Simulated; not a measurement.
## AlNi (Pm-3m): mode 4 T1u against volume, fitted and tested on a withheld row

The database entry behind the starting cell differs from later determinations by our own check (about 0.2 % short), so it need not match the best structure at ambient conditions.

System: AlNi (Pm-3m), 1 Al and 1 Ni in the cell. From the study “AlNi (Pm-3m): zone-centre modes under pressure”.

Method: DFT PBEsol, scalar-relativistic, plane waves, PAW; PAW set soft_1. Settings shared by all rows: cutoff 420 eV. These are harmonic frequencies at zero temperature: anharmonic shifts, linewidths and thermal expansion are left out. The runs are without spin polarisation, although the cell has an odd electron count. The PAW files were made for PBE; the program adapts parts of them to the functional of the run, but their partial waves stay those of PBE, an approximation that was not tested in this session. Only the zone centre was solved, so an instability at another wavevector cannot show here.

Each mode is tracked from rest by its pattern, and modes that stay within 0.3 cm⁻¹ of each other stand once; shape and atoms are relaxed in each cell where symmetry leaves them free; all runs use 16×16×16 k points and Methfessel-Paxton smearing of 0.2 eV.

Results; the value marked ? is withheld:

```csv
volume (Å³/atom),mode 4 T1u (cm⁻¹)
10.546,366.51
10.781,352.80
11.015,339.53
11.249,326.67
11.484,314.21
11.601,?
11.718,302.10
11.953,290.33
12.187,278.88
12.421,267.72
```

Fit the rows given and predict the mode 4 T1u at volume = 11.601 Å³/atom.

**Law.** A mode obeys ln ω = const − γ ln V where its Grüneisen parameter γ is constant; over this range γ drifts, so a cubic in u = ln(V/11.601) is fitted. In symbols, ln ω = c0 + c1 u + c2 u² + c3 u³, with mode 4 T1u in cm⁻¹.

**Fit.** Least squares on 9 rows gives c0 = 5.7305, c1 = -1.9453, c2 = -1.5127 and c3 = -2.0817.

```csv
volume (Å³/atom),ln ω,computed,fit,computed − fit
10.546,5.9040,366.51,366.510,0.000
10.781,5.8659,352.80,352.762,0.038
11.015,5.8276,339.53,339.528,0.002
11.249,5.7890,326.67,326.707,-0.037
11.484,5.7501,314.21,314.211,-0.001
11.718,5.7108,302.10,302.120,-0.020
11.953,5.6710,290.33,290.309,0.021
12.187,5.6308,278.88,278.862,0.018
12.421,5.5899,267.72,267.715,0.005
```

At u = 0 the slope gives γ = −c1 = 1.95, and γ changes by −2 c2 = 3.03 per unit of ln V.

**Prediction.** At volume = 11.601 Å³/atom, the fit gives ln ω = 5.7305, so the law predicts 308.123 cm⁻¹. The computed value is 308.11 cm⁻¹, 0.013 below the prediction (under 0.1 % of it). The row lies between fitted rows, so this is an interpolation.

Wall times in the study that this comes from, which may hold more runs than are used here (PBEsol, AlNi, 2 atoms, cutoff 420 eV), all on 4 threads of Arm Neoverse N1, shared host:

| run | k-mesh | runs | wall time |
| --- | --- | --- | --- |
| cell relaxation | 14×14×14 | 1 | 5 s |
| cell relaxation | 16×16×16 | 1 | 4.3 s |
| DFPT phonons | 16×16×16 | 10 | 15 to 17 s each |
| SCF | 16×16×16 | 9 | 1.6 to 2.2 s each |

[Logs are printed without paths, hosts, clocks, repeated set-up lines and the standing remarks that a program may print on its own settings, such as how far it seeks lower states.]

[Hosts, paths, dates, database ids (printed as entryN), source tags and the programs' standing remarks are cut or masked in the printed files.]
